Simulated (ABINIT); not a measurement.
A series of runs on GaS (P6_3/mmc).

```xyz
8
Lattice="3.5850 0.0000 0.0000 -1.7925 3.1047 0.0000 0.0000 0.0000 15.5000" Properties=species:S:1:pos:R:3 pbc="T T T"
Ga    0.0000    2.0698    2.6350
Ga    1.7925    1.0349   10.3850
Ga    0.0000    2.0698    5.1150
Ga    1.7925    1.0349   12.8650
S     0.0000    2.0698    9.3000
S     1.7925    1.0349    1.5500
S     0.0000    2.0698   13.9500
S     1.7925    1.0349    6.2000
```

The cell and positions come from the Crystallography Open Database and are kept as given unless a step says otherwise.

G0W0 on PBE (3×3×1 mesh, Godby-Needs plasmon pole), bands and screening cutoff raised together. Program: ABINIT 10.8.3.

```
                             run  1000 / bands  G0W0 gap (eV)
454 bands, screening to 149.7 eV         2.203          2.742
330 bands, screening to 116.7 eV          3.03          2.737
 240 bands, screening to 89.8 eV         4.167          2.743
 175 bands, screening to 67.5 eV         5.714          2.736
 104 bands, screening to 37.6 eV         9.615          2.694
```

**Question.** Fit the values against 1000 / bands by a straight line and predict the withheld run, 133 bands, screening to 50.9 eV (1000 / bands = 7.519). How good is the prediction?

Least squares: the means are x = 4.946 and y = 2.730 eV; Σ(x − x̄)(y − ȳ) = -0.2199 and Σ(x − x̄)² = 34.2, so the slope is -0.006432.

G0W0: 2.762 −0.00643 x eV, with an r.m.s. residual of 0.007 eV. It predicts 2.714 eV; the run gave 2.709 eV, a miss of −0.005 eV, 10 % of the range of the series. The form holds roughly.

The intercept estimates the gap at the basis limit on this mesh.

Limits: not at the basis limit; no spin-orbit coupling; coarse k mesh.

Wall times in the study that this comes from, which may hold more runs than are used here (ABINIT, PBE, GaS, 8 atoms, cutoff 45 Ha), on shared hosts:

| run | k-mesh | bands | screening cutoff | frequencies | hardware | wall time |
| --- | --- | --- | --- | --- | --- | --- |
| SCF | 6×6×1 | – | – | – | 7 MPI ranks of Arm Neoverse V2 | 81 s |
| states at fixed density | 3×3×1 | 498 | – | – | 3 MPI ranks × 2 threads of Arm Neoverse V2 | 6.1 min |
| screening | 3×3×1 | 104 | 1.4 Ha | plasmon pole | 8 MPI ranks of Arm Neoverse V2 | 29 s |
| G0W0 self-energy | 3×3×1 | 104 | 1.4 Ha | plasmon pole | 8 MPI ranks of Arm Neoverse V2 | 6.2 s |
| screening | 3×3×1 | 133 | 1.9 Ha | plasmon pole | 8 MPI ranks of Arm Neoverse V2 | 41 s |
| G0W0 self-energy | 3×3×1 | 133 | 1.9 Ha | plasmon pole | 8 MPI ranks of Arm Neoverse V2 | 6.5 s |
| screening | 3×3×1 | 175 | 2.5 Ha | plasmon pole | 8 MPI ranks of Arm Neoverse V2 | 62 s |
| G0W0 self-energy | 3×3×1 | 175 | 2.5 Ha | plasmon pole | 8 MPI ranks of Arm Neoverse V2 | 7 s |
| screening | 3×3×1 | 240 | 3.3 Ha | plasmon pole | 8 MPI ranks of Arm Neoverse V2 | 93 s |
| G0W0 self-energy | 3×3×1 | 240 | 3.3 Ha | plasmon pole | 8 MPI ranks of Arm Neoverse V2 | 8.3 s |
| screening | 3×3×1 | 330 | 4.3 Ha | plasmon pole | 8 MPI ranks of Arm Neoverse V2 | 2.3 min |
| G0W0 self-energy | 3×3×1 | 330 | 4.3 Ha | plasmon pole | 8 MPI ranks of Arm Neoverse V2 | 13 s |
| screening | 3×3×1 | 454 | 5.5 Ha | plasmon pole | 8 MPI ranks of Arm Neoverse V2 | 3.7 min |
| G0W0 self-energy | 3×3×1 | 454 | 5.5 Ha | plasmon pole | 8 MPI ranks of Arm Neoverse V2 | 24 s |

Each time is that of one step. Some steps read the files of earlier runs, which need not all be listed here.

[Paths, hosts, dates, memory and timing lines, banners, echoed tables and standing remarks are left out of the program output.]

[Logs are printed without paths, hosts, clocks, repeated set-up lines and the standing remarks that a program may print on its own settings, such as how far it seeks lower states.]

[Runs of the session that timed out or met a known fault of the program may be left out.]

[Hosts, paths, dates, database ids (printed as entryN), source tags and the programs' standing remarks are cut or masked in the printed files.]

[G0W0 gaps are taken among the corrected bands and points alone; a level outside them can change the order at an edge.]

[Where the unnamed code stands beside ABINIT at settings called matched, ABINIT's density can come from a denser mesh and the files from another edition; pairs whose starting gaps differed by over 0.03 eV were left out, so agreement reads better than it is.]
